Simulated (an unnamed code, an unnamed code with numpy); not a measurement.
# CaC2: photoexcited carriers and the lattice, part 2 of 2

Wanted: the softening of CaC2 under strong photoexcitation. The cell was relaxed beforehand at this level; its volume lies 3.5 % under that of the starting entry.

unnamed code; DFT PBEsol, scalar-relativistic, plane waves, PAW.

So far. Step 3 (Ground state, excited electrons 0 e/cell): At this level the gap is 1.05 eV on the k-mesh of the self-consistent run, which can miss the band edges. The relaxed cell has a = 3.820, c = 6.338 Å (conventional setting).

### 7. Self-consistent run, excited carriers

input.yaml

```yaml
crystal:
  lattice:
    - [-1.9100025122, 1.9100025122, 3.1691551144]
    - [1.9100025122, -1.9100025122, 3.1691551144]
    - [1.9100025122, 1.9100025122, -3.1691551144]
  atoms:
    - { symbol: Ca, position: [0.0, 0.0, 0.0] }
    - { symbol: C, position: [0.599366274, 0.599366274, 0.0] }
    - { symbol: C, position: [0.400633726, 0.400633726, 0.0] }
kpoints:
  mp_grid: { grid: [12, 12, 12] }
hamiltonian:
  xc: pbesol
scf:
  occupations: { method: fermi_dirac, width: 0.1, conduction_electrons: 0.18 }
  n_extra_bands: 9
output:
  forces: true
  stress: true
  eigenvalues: true
  populations: true
```

Run with:

```console
$ dft run input.yaml --threads 4 --pin off --max-ram 8192MiB --backend cpu --events-out ev --progress --plain --runs-dir out
```

Numbers of over 12 decimals in the logs are rounded to 6 here.

Log:

```text
[...]
Crystal: 3 atoms, lattice volume = 46.246 Å³
Basis set: ecut = 420 eV, 903 PW (Γ), exchange–correlation on 60×60×60 points (8 copies of the dense FFT grid, shifted against one another)
Bands: 19, of which v1, the nominal top of the filled ones, is band 9 counted from 1 (8 counted from 0)
Symmetry: 16 space group operations
[...]
k-points: 163 of 1728
[...]
k-point 2: bands = [... 5 lower, 2.1035, 2.4968, 3.7476, 3.8896, 7.5596, 9.3191, 10.4550, 11.0249, ... 6 higher]
  k-point 162: bands = [... 5 lower, 0.4367, 3.4632, 3.4632, 4.9938, 8.3672, 11.2545, 11.6716, 11.9315, ... 6 higher]
--- Löwdin populations: 3 sites ---
  site symbol       q [e]
     0     Ca      8.3586
     1      C      4.6852
     2      C      4.6852
  spilling = 0.015060 (of n_electrons = 18.000000)
[key lines of the parts left out:]
SCF converged after 8 iterations
Free energy (F): -2286.571432 eV
Fermi energy:    5.941683 (holes 4.761684, electrons 7.121683) eV
P = ⅓ Tr σ = -0.8514 GPa (-8.514 kbar)
```

Wall time 2.2 s (4 threads of Intel Xeon Platinum 8488C (Sapphire Rapids), shared host); peak memory 0.51 GiB; 8 s of CPU time.

### 8. Phonons, excited electrons 0.18 e/cell

input.yaml, as its differences from that of step 7:

```diff
@@ -17,5 +17,5 @@
 output:
-  forces: true
-  stress: true
   eigenvalues: true
-  populations: true
+phonons:
+  method: fd
+  supercell: [1, 1, 1]
```

Log:

```text
[...]
Crystal: 3 atoms, lattice volume = 46.246 Å³
Basis set: ecut = 420 eV, 903 PW (Γ), exchange–correlation on 60×60×60 points (8 copies of the dense FFT grid, shifted against one another)
Bands: 19, of which v1, the nominal top of the filled ones, is band 9 counted from 1 (8 counted from 0)
Symmetry: 16 space group operations
k-points: 163 of 1728
[...]
k-point 162: bands = [... 5 lower, 0.4366, 3.4632, 3.4632, 4.9938, 8.3672, 11.2545, 11.6717, 11.9315, ... 6 higher]
[...]
ASR residual: 4.396e-4 → 0.000e0 eV/Å²; symmetrization residual: 2.371e-4 eV/Å²
  largest component of a force at the reference: 6.7e-1 eV/Å
  ASR residual per site (eV/Å²): 4.40e-4 1.77e-4 1.77e-4
  Γ frequencies (cm⁻¹): 0.00 0.00 0.00 240.00 240.00 273.90 273.90 335.31 1862.10
[...]
[key lines of the parts left out:]
SCF converged after 10 iterations
Free energy (F): -2286.571432 eV
Fermi energy:    5.941668 (holes 4.761649, electrons 7.121686) eV
```

Wall time 15 s (4 threads); peak memory 0.85 GiB; 54 s of CPU time.

### 9. Self-consistent run, excited carriers

input.yaml, the sections that differ from step 8:

```yaml
scf:
  occupations: { method: fermi_dirac, width: 0.1, conduction_electrons: 0.45 }
  n_extra_bands: 9
output:
  forces: true
  stress: true
  eigenvalues: true
  populations: true
# crystal, kpoints, hamiltonian: as in step 8
# phonons: removed
```

Log:

```text
[...]
Crystal: 3 atoms, lattice volume = 46.246 Å³
Basis set: ecut = 420 eV, 903 PW (Γ), exchange–correlation on 60×60×60 points (8 copies of the dense FFT grid, shifted against one another)
Bands: 19, of which v1, the nominal top of the filled ones, is band 9 counted from 1 (8 counted from 0)
Symmetry: 16 space group operations
[...]
k-points: 163 of 1728
[...]
k-point 2: bands = [... 5 lower, 1.9337, 2.2895, 3.5867, 3.7528, 7.4968, 9.2353, 10.5200, 11.0605, ... 6 higher]
  k-point 162: bands = [... 5 lower, 0.2761, 3.3262, 3.3262, 4.7425, 8.4165, 11.2564, 11.7513, 11.8652, ... 6 higher]
--- Löwdin populations: 3 sites ---
  site symbol       q [e]
     0     Ca      8.3366
     1      C      4.6713
     2      C      4.6713
  spilling = 0.017825 (of n_electrons = 18.000000)
[key lines of the parts left out:]
SCF converged after 7 iterations
Free energy (F): -2285.779722 eV
Fermi energy:    6.014311 (holes 4.309844, electrons 7.718778) eV
P = ⅓ Tr σ = -1.2511 GPa (-12.511 kbar)
```

Wall time 1.7 s (4 threads); peak memory 0.49 GiB.

### 10. Phonons, excited electrons 0.45 e/cell

input.yaml, as its differences from that of step 9:

```diff
@@ -17,5 +17,5 @@
 output:
-  forces: true
-  stress: true
   eigenvalues: true
-  populations: true
+phonons:
+  method: fd
+  supercell: [1, 1, 1]
```

Log:

```text
[...]
Crystal: 3 atoms, lattice volume = 46.246 Å³
Basis set: ecut = 420 eV, 903 PW (Γ), exchange–correlation on 60×60×60 points (8 copies of the dense FFT grid, shifted against one another)
Bands: 19, of which v1, the nominal top of the filled ones, is band 9 counted from 1 (8 counted from 0)
Symmetry: 16 space group operations
k-points: 163 of 1728
[...]
k-point 162: bands = [... 5 lower, 0.2761, 3.3261, 3.3261, 4.7424, 8.4165, 11.2564, 11.7514, 11.8652, ... 6 higher]
[...]
ASR residual: 5.872e-4 → 0.000e0 eV/Å²; symmetrization residual: 2.150e-4 eV/Å²
  largest component of a force at the reference: 1.7e0 eV/Å
  ASR residual per site (eV/Å²): 5.87e-4 1.96e-4 1.96e-4
  Γ frequencies (cm⁻¹): 0.00 0.00 0.00 153.22 153.22 246.17 246.17 344.24 1855.81
[...]
[key lines of the parts left out:]
SCF converged after 10 iterations
Free energy (F): -2285.779722 eV
Fermi energy:    6.014234 (holes 4.309724, electrons 7.718743) eV
```

Wall time 17 s (4 threads); peak memory 0.84 GiB; 64 s of CPU time.

### 11. The series

This step: DFT PBEsol, scalar-relativistic, plane waves, PAW (unnamed code with numpy post-processing).

At the cell of the ground state; adiabatic phonons, no LO-TO term. Series, by row:

```csv
x electrons a cell held in the conduction bands (e/cell),carriers (cm^-3),pressure change (GPa),gap between the band sets (eV),Fermi level - valence top (eV),largest force component (eV/Å),highest Γ mode (cm⁻¹),lowest optical Γ mode (cm⁻¹),lowest mode off Γ (cm⁻¹)
0,0,0,1.054,-,7.00e-4,1863,233,-
0.06,1.30e21,-0.36,1.1,-,0.2242,1863,235.8,-
0.18,3.89e21,-0.848,1.191,-,0.668,1862,240,-
0.45,9.73e21,-1.248,1.385,-,1.71,1856,153.2,-
```

The frequency by x electrons a cell held in the conduction bands:

| x electrons a cell held in the conduction bands (e/cell) | highest Γ mode (cm⁻¹) | lowest optical Γ mode (cm⁻¹) |
| --- | --- | --- |
| 0.000 | 1863 | 233 |
| 0.060 | 1863 | 236 |
| 0.180 | 1862 | 240 |
| 0.450 | 1856 | 153 |

### 12. Summary of results

| Quantity | Value |
| --- | --- |
| x electrons a cell held in the conduction bands (e/cell), first and last | 0 and 0.45 |
| carriers (cm^-3), first and last | 0 and 9.73e21 |
| pressure change (GPa), first and last | 0 and -1.248 |
| gap between the band sets (eV), first and last | 1.054 and 1.385 |
| largest force component (eV/Å), first and last | 7.00e-4 and 1.710 |
| highest Γ mode (cm⁻¹), first and last | 1863 and 1856 |
| lowest optical Γ mode (cm⁻¹), first and last | 233 and 153.2 |

In words: With 0.45 excited electrons a cell the highest zone-centre frequency falls by 0.4 %. The highest zone-centre frequency goes from 1863 to 1856 cm⁻¹ at the last point. At the last point the carriers lower the mean pressure on the clamped cell by 1.2 GPa. Frequencies are ranked by size, not followed by pattern, so where modes cross a single mode can soften far more than these figures show. In the members of the series only the zone centre was solved for the phonons. The ions stay at their ground-state places. The gap column is the Kohn–Sham value and leaves out the change in screened exchange among the carriers. Electrons and holes keep separate Fermi levels, as after a light pulse and before recombination.

[Launcher and loader lines and one remark on files are left out of these logs.]

[Logs are printed without paths, hosts, clocks, repeated set-up lines and the standing remarks that a program may print on its own settings, such as how far it seeks lower states.]

[Hosts, paths, dates, database ids (printed as entryN), source tags and the programs' standing remarks are cut or masked in the printed files.]
